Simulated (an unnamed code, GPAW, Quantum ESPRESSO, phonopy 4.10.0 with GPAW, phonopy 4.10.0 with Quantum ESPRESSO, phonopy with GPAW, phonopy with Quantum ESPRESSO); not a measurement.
# WC (Fm-3m): bases and programs for finite displacements

Wanted: supercells of WC (Fm-3m) of one size, with several sources of forces.

Calculated with Quantum ESPRESSO 7.5; DFT LDA, plane waves, GBRV ultrasoft pseudopotentials (first level).

Most raw output is cut from this account.

## 1. Set-up

Symmetry: Fm-3m, No. 225, cubic system. Conventional cell: a = 4.385 Å, b = 4.385 Å, c = 4.385 Å, α = 90.00°, β = 90.00°, γ = 90.00°. W has 6 C at 2.19 Å nearest. C has 6 W at 2.19 Å nearest. Farther neighbours are not listed.

## 2. A probe with smearing

A cheap run with smearing and empty bands tells whether the crystal has a gap, which sets the smearing width and the k meshes later on.

This step: DFT LDA, scalar-relativistic, plane waves, PAW; PAW set soft_1 (unnamed code).

File input.yaml:

```yaml
crystal:
  lattice:
    - [-2.192684, 0.0, 2.192684]
    - [0.0, 2.192684, 2.192684]
    - [-2.192684, 2.192684, 0.0]
  atoms:
    - { symbol: W, position: [0.0, 0.0, 0.0] }
    - { symbol: C, position: [0.5, 0.5, 0.5] }
kpoints:
  mp_grid: { grid: [8, 8, 8] }
hamiltonian:
  xc: lda
  pseudopotentials: { kind: paw, paw: { folder: soft_1 }, xc_functional: pbe }
scf:
  occupations: { method: gaussian, width: 0.1 }
output:
  forces: true
  stress: true
  eigenvalues: true
```

Started as:

```sh
dft run input.yaml --threads 4 --pin off --max-ram 17408MiB --backend cpu --events-out ev --progress --plain --runs-dir out
```

Wall time 0.99 s (4 threads of Arm Neoverse V1, shared host); peak memory 0.26 GiB.

Worked out from the results:

- pressure: -15.56 GPa
- volume per atom: 10.54 Å³
- gap on the k-mesh: 0 eV

No gap opens on this mesh, so smearing is kept; the start stands at -16 GPa.

## 3. The level's own cell, Quantum ESPRESSO LDA

A level has its own equilibrium cell, which is sought here; levels that aren't relaxed below take the first one's cell. Plane waves with GBRV ultrasoft potentials: the basis doesn't move with the atoms and converges with the cutoff.

This step: DFT LDA, plane waves, GBRV ultrasoft pseudopotentials (Quantum ESPRESSO 7.5).

File relax.py:

```python
import os
import numpy as np
from ase.io import read, write
from ase.calculators.espresso import Espresso, EspressoProfile
from ase.constraints import FixSymmetry
from ase.optimize import BFGS
from ase.filters import FrechetCellFilter

def calculator(label):
    return Espresso(profile=EspressoProfile(command='mpirun -n 4 pw.x -nk 4', pseudo_dir=os.path.abspath('pseudo')), directory=label,
                    pseudopotentials={'W': 'W.upf', 'C': 'C.upf'}, kpts=(16, 16, 16),
                    input_data=dict(ecutwfc=61.0, ecutrho=366.0, occupations='smearing', smearing='fd', degauss=0.00735, conv_thr=1e-10,
                                    mixing_beta=0.7, electron_maxstep=200, tprnfor=True, tstress=True))

atoms = read('POSCAR')
atoms.set_constraint(FixSymmetry(atoms, symprec=1e-3))
atoms.calc = calculator('relax')
opt = BFGS(FrechetCellFilter(atoms), trajectory='relax.traj')
if not opt.run(fmax=0.002, steps=80):
    raise RuntimeError('relaxation not converged')
print('cell', atoms.cell.cellpar().round(4), 'volume per atom', round(atoms.get_volume() / len(atoms), 4))
```

File POSCAR:

```
W  C 
 1.0000000000000000
    -2.1926839999999999    0.0000000000000000    2.1926839999999999
     0.0000000000000000    2.1926839999999999    2.1926839999999999
    -2.1926839999999999    2.1926839999999999    0.0000000000000000
 W   C  
   1   1
Direct
 -0.0000000000000000  0.0000000000000000 -0.0000000000000000
  0.5000000000000000  0.5000000000000000  0.5000000000000000
```

Started as:

```sh
python relax.py
```

Relaxation path:

```csv
step,energy less that of the first step (eV),volume (Å³)
1,0.0000,21.08
2,-0.0303,20.65
3,-0.0392,20.24
4,-0.0392,20.26
```

```csv
"conventional cell, symmetrised",before,after,change
a (Å),4.385,4.327,-1.3 %
b (Å),4.385,4.327,-1.3 %
c (Å),4.385,4.327,-1.3 %
volume (Å³/atom),10.54,10.13,-3.9 %
```

The relaxed structure:

```xyz
2
Lattice="-2.1636 0.0000 2.1636 0.0000 2.1636 2.1636 -2.1636 2.1636 0.0000" Properties=species:S:1:pos:R:3 pbc="T T T"
W     0.0000    0.0000    0.0000
C    -2.1636    2.1636    2.1636
```

Numbers from this step:

* volume per atom: 10.13 Å³

The cutoff is raised for this step, since the stress converges more slowly than the forces and a low one would shrink the cell.

## 4. Forces on displaced supercells, Quantum ESPRESSO LDA (own cell)

Moving one atom of a 2×2×2 supercell by 0.02 Å and reading all forces gives a row of force constants; symmetry keeps the number of cells small.

File forces.py:

```python
import os
import numpy as np
from ase.io import read, write
from ase.calculators.espresso import Espresso, EspressoProfile
from glob import glob

def calculator(label):
    return Espresso(profile=EspressoProfile(command='mpirun -n 4 pw.x -nk 4', pseudo_dir=os.path.abspath('pseudo')), directory=label,
                    pseudopotentials={'W': 'W.upf', 'C': 'C.upf'}, kpts=(7, 7, 7),
                    input_data=dict(ecutwfc=45.0, ecutrho=270.0, occupations='smearing', smearing='fd', degauss=0.00735, conv_thr=1e-10,
                                    mixing_beta=0.7, electron_maxstep=200, tprnfor=True, tstress=False))

forces = []
for name in sorted(glob('POSCAR-*')):
    atoms = read(name, format='vasp')
    atoms.calc = calculator(name.replace('POSCAR', 'disp'))
    forces.append(atoms.get_forces())
    print(name, 'energy', round(atoms.get_potential_energy(), 6), 'eV  largest force', round(float(abs(forces[-1]).max()), 5), 'eV/A', flush=True)
np.save('forces.npy', np.array(forces))
```

File POSCAR:

```
W  C 
 1.0000000000000000
    -2.1635934999999997    0.0000000000000000    2.1635935000000006
     0.0000000000000000    2.1635935000000002    2.1635935000000002
    -2.1635934999999997    2.1635935000000011    0.0000000000000000
 W   C  
   1   1
Direct
  0.0000000000000000  0.0000000000000000 -0.0000000000000000
  0.5000000000000000  0.4999999999999999  0.5000000000000001
```

File displace.py:

```python
import phonopy
from phonopy.interface.calculator import read_crystal_structure, write_supercells_with_displacements

cell, info = read_crystal_structure('POSCAR', interface_mode='vasp')
ph = phonopy.Phonopy(cell, supercell_matrix=[2, 2, 2], primitive_matrix='P')
ph.generate_displacements(distance=0.02)
write_supercells_with_displacements('vasp', ph.supercell, ph.supercells_with_displacements)
ph.save('phonopy_disp.yaml')
print(len(ph.supercells_with_displacements), 'displaced supercells of', len(ph.supercell), 'atoms')
```

Started as:

```sh
python displace.py
python forces.py
```

The largest force components lie between 0.087 and 0.22 eV/Å. The forces are taken at 45 Ry, well under the cutoff of the relaxation, so they carry a larger basis error.

## 5. From forces to phonons, Quantum ESPRESSO LDA (own cell)

Forces over shifts give the constants, symmetry fills in the rest, and the drift of the forces is removed so that the acoustic modes vanish at Γ. Only wavevectors that fit the supercell are exact.

File phonons.py:

```python
import numpy as np
import phonopy

ph = phonopy.load('phonopy_disp.yaml', produce_fc=False, is_nac=False)
f = np.load('forces.npy')
ph.forces = f - f.mean(axis=1, keepdims=True)
ph.produce_force_constants()
ph.symmetrize_force_constants()
ph.run_mesh([2, 2, 2], is_gamma_center=True)
for q, w, x in zip(ph.mesh.qpoints, ph.mesh.weights, ph.mesh.frequencies):
    print('q', np.round(q, 4), 'weight', w, 'THz', np.round(x, 3))
ph.run_mesh([15, 15, 15], is_gamma_center=True)
ph.run_thermal_properties(temperatures=[100, 300], cutoff_frequency=0.05)
for t, F, S, C in zip(*ph.thermal_properties.thermal_properties):
    print(f'T {t:.0f} K  F {F:.3f} kJ/mol  S {S:.3f} J/K/mol  Cv {C:.3f} J/K/mol')
```

Started as:

```sh
python phonons.py
```

Worked out from the results:

| Item | Value |
| --- | --- |
| share of modes beyond 3i cm⁻¹ on the dense interpolated mesh | 0.1444 |
| lowest frequency on the path | -151.9 cm⁻¹ |
| highest optical zone-centre mode (no LO-TO term) | 432.6 cm⁻¹ |
| lowest optical zone-centre mode | 432.6 cm⁻¹ |
| lowest mode on the q mesh (acoustic ones at the zone centre apart) | -151.9 cm⁻¹ |

No LO-TO term; unit eigenvectors of the mass-weighted matrix. Modes at Γ, with each element's share of the kinetic energy:

```csv
mode,frequency (cm⁻¹),symmetry,W %,C %
1,0.0,T1u,94,6
2,0.0,T1u,94,6
3,0.0,T1u,94,6
4,432.6,T1u,6,94
5,432.6,T1u,6,94
6,432.6,T1u,6,94
```

Displacements in mode 4 (432.6 cm⁻¹), the largest set to 1:
```
W1   0.00 -0.01 -0.07
C2   0.00  0.09  1.00
```

Frequencies (cm⁻¹) at each irreducible wavevector; negative means imaginary. Frequencies by wavevector:

```csv
q (fractions),star,mode 1,mode 2,mode 3,mode 4,mode 5,mode 6
0 0 0,1,0,0,0,432.6,432.6,432.6
-0.5 0 0,4,47.26,47.26,138.6,632.9,632.9,706.8
-0.5 -0.5 0,3,-151.9,26.8,26.8,551.8,554.1,554.1
```

Phonopy, no LO-TO term. The phonon branches at the labelled points (cm⁻¹):

```csv
point,branch 1,branch 2,branch 3,branch 4,branch 5,branch 6
Γ,0,0,0,432,432,432
halfway,45,45,61,536,550,550
X,-152,27,27,552,554,554
halfway,-143,36,57,562,566,571
U,-118,46,91,581,597,608
jump to K,-118,46,91,581,597,608
halfway,27,59,115,552,586,601
Γ,0,0,0,432,432,432
halfway,58,58,111,540,540,584
L,47,47,139,633,633,707
halfway,-48,-12,117,607,616,661
W,-94,-94,118,592,600,600
halfway,-134,-42,88,573,576,578
X,-152,27,27,552,554,554
```

The phonon density of states has structure finer than the step of the table below, so its rows give means over 25 cm⁻¹, whole bins alone (the curve runs from -160 to 737 cm⁻¹). Peaks (cm⁻¹: height): C 590.0: 0.0364; W -58.9: 0.0088, 48.3: 0.0389, 116.0: 0.0256.

Phonopy on the run's constants, 21x21x21 mesh, Gaussian sigma 6.4 cm-1. The phonon density of states by wavenumber; means over each step; values in 1/cm⁻¹/cell:

```csv
wavenumber (cm⁻¹),C,W
-125,1.8e-4,0.00351
-100,2.2e-4,0.00571
-75,2.3e-4,0.00763
-50,2.0e-4,0.00828
-25,1.4e-4,0.00636
0,5.7e-5,0.00264
25,3.1e-4,0.0133
50,4.9e-4,0.0301
75,1.5e-4,0.00772
100,1.6e-4,0.0164
125,6.5e-5,0.0145
150,1.8e-6,6.1e-4
175,0,0
200,0,0
225,0,0
250,0,0
275,0,0
300,0,0
325,0,0
350,0,0
375,0,0
400,0,0
425,9.6e-5,4.4e-6
450,8.3e-4,4.0e-5
475,0.00163,5.5e-5
500,0.00265,6.2e-5
525,0.00429,7.8e-5
550,0.0110,2.8e-4
575,0.0270,6.6e-4
600,0.0346,6.7e-4
625,0.0222,3.3e-4
650,0.00794,6.7e-5
675,0.00399,2.0e-5
700,0.00139,2.8e-6
```

The thermal lines of the log leave the imaginary modes out and are not taken as results.

The lowest mode on the 2×2×2 mesh, acoustic ones at Γ apart, is imaginary, 152i cm⁻¹.

## 6. Forces on displaced supercells, GPAW LDA szp(dzp)

Atomic orbitals (szp(dzp)) on a grid make a smaller and less complete basis than plane waves.

This step: DFT LDA, scalar-relativistic, numerical atomic orbitals (szp(dzp)), GPAW PAW setups (GPAW 26.7.0).

File forces.py:

```python
import os
import numpy as np
from ase.io import read, write
from gpaw import GPAW, FermiDirac
from glob import glob
from ase.parallel import parprint, world

def calculator(label):
    return GPAW(mode='lcao', basis='szp(dzp)', h=0.14, xc='LDA', kpts={'size': (7, 7, 7), 'gamma': True},
                occupations=FermiDirac(0.1), convergence={'density': 1e-7}, maxiter=200, txt=label + '.txt')

forces = []
for name in sorted(glob('POSCAR-*')):
    atoms = read(name, format='vasp')
    atoms.calc = calculator(name.replace('POSCAR', 'disp'))
    forces.append(atoms.get_forces())
    parprint(name, 'energy', round(atoms.get_potential_energy(), 6), 'eV  largest force', round(float(abs(forces[-1]).max()), 5), 'eV/A', flush=True)
if world.rank == 0:
    np.save('forces.npy', np.array(forces))
```

POSCAR is that of step 4.

displace.py is that of step 4.

Started as:

```sh
python displace.py
mpirun -n 4 gpaw python forces.py
```

Worked out from the results:

```yaml
net_force_left_over_by_displaced_cell: 0.0014, 0.01085 eV/Å
```

The largest force components lie between 0.088 and 0.23 eV/Å.

## 7. Force constants by phonopy, GPAW LDA szp(dzp)

phonons.py is that of step 5.

Started as:

```sh
python phonons.py
```

Worked out from the results:

* share of modes beyond 3i cm⁻¹ on the dense interpolated mesh: 0.1539
* lowest frequency on the path: -152.7 cm⁻¹
* highest optical zone-centre mode (no LO-TO term): 420.2 cm⁻¹
* lowest optical zone-centre mode: 420.2 cm⁻¹
* lowest mode on the q mesh (acoustic ones at the zone centre apart): -152.7 cm⁻¹

No LO-TO term; unit eigenvectors of the mass-weighted matrix. Modes at Γ, with each element's share of the kinetic energy:

```csv
mode,frequency (cm⁻¹),symmetry,W %,C %
1,0.0,T1u,94,6
2,0.0,T1u,94,6
3,0.0,T1u,94,6
4,420.2,T1u,6,94
5,420.2,T1u,6,94
6,420.2,T1u,6,94
```

Frequencies (cm⁻¹) at each irreducible wavevector; negative means imaginary. Frequencies by wavevector:

```csv
q (fractions),star,mode 1,mode 2,mode 3,mode 4,mode 5,mode 6
0 0 0,1,0,0,0,420.2,420.2,420.2
-0.5 0 0,4,28.13,28.13,153.2,645.4,645.4,731.7
-0.5 -0.5 0,3,-152.7,32.92,32.92,555.5,566.7,566.7
```

Phonopy, no LO-TO term. The phonon branches at the labelled points (cm⁻¹):

```csv
point,branch 1,branch 2,branch 3,branch 4,branch 5,branch 6
Γ,0,0,0,420,420,420
halfway,50,50,59,539,556,556
X,-153,33,33,556,567,567
halfway,-143,37,62,571,575,585
U,-117,38,98,593,607,625
jump to K,-117,38,98,593,607,625
halfway,37,45,122,556,596,614
Γ,0,0,0,420,420,420
halfway,52,52,120,542,542,594
L,28,28,153,645,645,732
halfway,-52,-26,126,619,629,682
W,-91,-91,118,609,612,612
halfway,-134,-36,89,583,588,591
X,-153,33,33,556,567,567
```

The phonon density of states has structure finer than the step of the table below, so its rows give means over 50 cm⁻¹, whole bins alone (the curve runs from -161 to 762 cm⁻¹). Peaks (cm⁻¹: height): C 605.4: 0.0344; W -33.4: 0.00981, 42.1: 0.0327, 117.6: 0.0217.

Phonopy on the run's constants, 21x21x21 mesh, Gaussian sigma 6.6 cm-1. Table of phonon density of states by wavenumber; means over each step; values in 1/cm⁻¹/cell:

```csv
wavenumber (cm⁻¹),C,W
-100,2.1e-4,0.00565
-50,1.9e-4,0.00899
0,8.9e-5,0.00614
50,3.5e-4,0.0190
100,1.3e-4,0.0126
150,2.3e-5,0.00539
200,0,6.0e-8
250,0,0
300,0,0
350,0,0
400,3.9e-5,2.2e-6
450,9.6e-4,3.8e-5
500,0.00245,5.1e-5
550,0.00842,1.9e-4
600,0.0289,5.8e-4
650,0.0146,1.8e-4
700,0.00342,1.4e-5
```

The thermal lines of the log leave the imaginary modes out and are not taken as results.

The highest mode goes from 707 cm⁻¹ in the first level to 732 cm⁻¹ in the same cell.

## 8. The two compared: Quantum ESPRESSO LDA GBRV ultrasoft 45 (own cell) and GPAW LDA szp(dzp)

Modes are matched by rank at each shared wavevector, so modes of unlike symmetry can be paired where their order differs.

Worked out from the results:

```yaml
root_mean_square_difference: 13.53 cm⁻¹
largest_difference: 24.86 cm⁻¹
root_mean_square_difference_on_the_path: 10.7 cm⁻¹
largest_difference_on_the_path: 40.4 cm⁻¹
```

The 12 of 15 modes that differ most. Frequencies side by side:

```csv
q (reciprocal lattice),mode,Quantum ESPRESSO LDA GBRV ultrasoft 45 (own cell) (cm⁻¹),GPAW LDA szp(dzp) (cm⁻¹)
0 0 0,4,432.6,420.2
0 0 0,5,432.6,420.2
0 0 0,6,432.6,420.2
-0.5 0 0,1,47.26,28.13
-0.5 0 0,2,47.26,28.13
-0.5 0 0,3,138.6,153.2
-0.5 0 0,4,632.9,645.4
-0.5 0 0,5,632.9,645.4
-0.5 0 0,6,706.8,731.7
-0.5 -0.5 0,2,26.8,32.92
-0.5 -0.5 0,5,554.1,566.7
-0.5 -0.5 0,6,554.1,566.7
```

Lines: Quantum ESPRESSO LDA GBRV ultrasoft 45 (own cell). Phonon branches along the path, in cm⁻¹:

(Unchanged from step 5.)

The same for GPAW LDA szp(dzp):

```csv
point,branch 1,branch 2,branch 3,branch 4,branch 5,branch 6
Γ,0,0,0,420,420,420
X,-153,33,33,556,567,567
U,-117,38,98,593,607,625
K,-117,38,98,593,607,625
Γ,0,0,0,420,420,420
L,28,28,153,645,645,732
W,-91,-91,118,609,612,612
X,-153,33,33,556,567,567
```

Differences on the mesh leave out the acoustic modes at Γ and count each listed wavevector once.

The largest difference on the solved modes is 24.9 cm⁻¹, 3.5 % of the first level's highest frequency, between 707 and 732 cm⁻¹ as paired by rank; along the path, away from Γ and branch by branch, the interpolated bands part by up to 40 cm⁻¹.

## 9. The ladder

Results are set side by side.

No LO-TO term in any row. Ladder, by row:

```csv
level,volume (Å³/atom),highest (cm⁻¹),mean of the real modes (cm⁻¹),"deepest imaginary point, path included (cm⁻¹; 0: none)",zero-point energy (eV/cell),supercell
Quantum ESPRESSO LDA GBRV ultrasoft 45 (own cell),10.13,706.8,376,-151.9,–,2x2x2
GPAW LDA szp(dzp),10.13,731.7,386.7,-152.7,–,2x2x2
```

The highest mode spans 706.8 to 731.7 cm⁻¹ over the rows.

## 10. What came out

| Property | Result |
| --- | --- |
| space group after relaxation | Fm-3m |
| highest optical zone-centre mode (no LO-TO term) (first level) | 432.6 cm⁻¹ |
| lowest mode on the q mesh (acoustic ones at the zone centre apart) (first level) | -151.9 cm⁻¹ |
| highest frequency, Quantum ESPRESSO LDA GBRV ultrasoft 45 (own cell) | 706.8 cm⁻¹ |
| highest frequency, GPAW LDA szp(dzp) | 731.7 cm⁻¹ |

In the first level's cell, GPAW LDA szp(dzp) misses Quantum ESPRESSO LDA GBRV ultrasoft 45 by 1.9 % of its highest frequency (root mean square). With Quantum ESPRESSO LDA, WC is unstable, with a mode at 152i cm⁻¹, and its spectrum reaches 707 cm⁻¹. Imaginary modes count as negative numbers here; near zero a small change of the force constants moves a frequency far, so these shares overstate differences in soft modes and another measure could rank the levels otherwise. Where modes are paired by rank, a crossing of modes can hide larger changes than these shares show. These are harmonic frequencies at zero temperature: anharmonic shifts and linewidths and thermal expansion are left out. Spin-orbit coupling is left out, which can matter for the heavy elements here. In a metal the frequencies hang on the k mesh and the smearing, most of all near Kohn anomalies. The unnamed code's run uses PAW files made for PBE under another functional. The q mesh stands for a supercell only 6.1 Å across, so branches between the solved wavevectors are rough. The structure comes from a database and need not be the phase that is stable at ambient conditions. The electrons are smeared by 0.1 eV in the forces, which acts like an electron temperature; in a metal or semimetal, modes can move by several per cent with it and with the k mesh.

[Host names and launcher messages were left out of these logs when they were recorded.]

[Logs are printed without paths, hosts, clocks, repeated set-up lines and the standing remarks that a program may print on its own settings, such as how far it seeks lower states.]

[Hosts, paths, dates, database ids (printed as entryN), source tags and the programs' standing remarks are cut or masked in the printed files.]
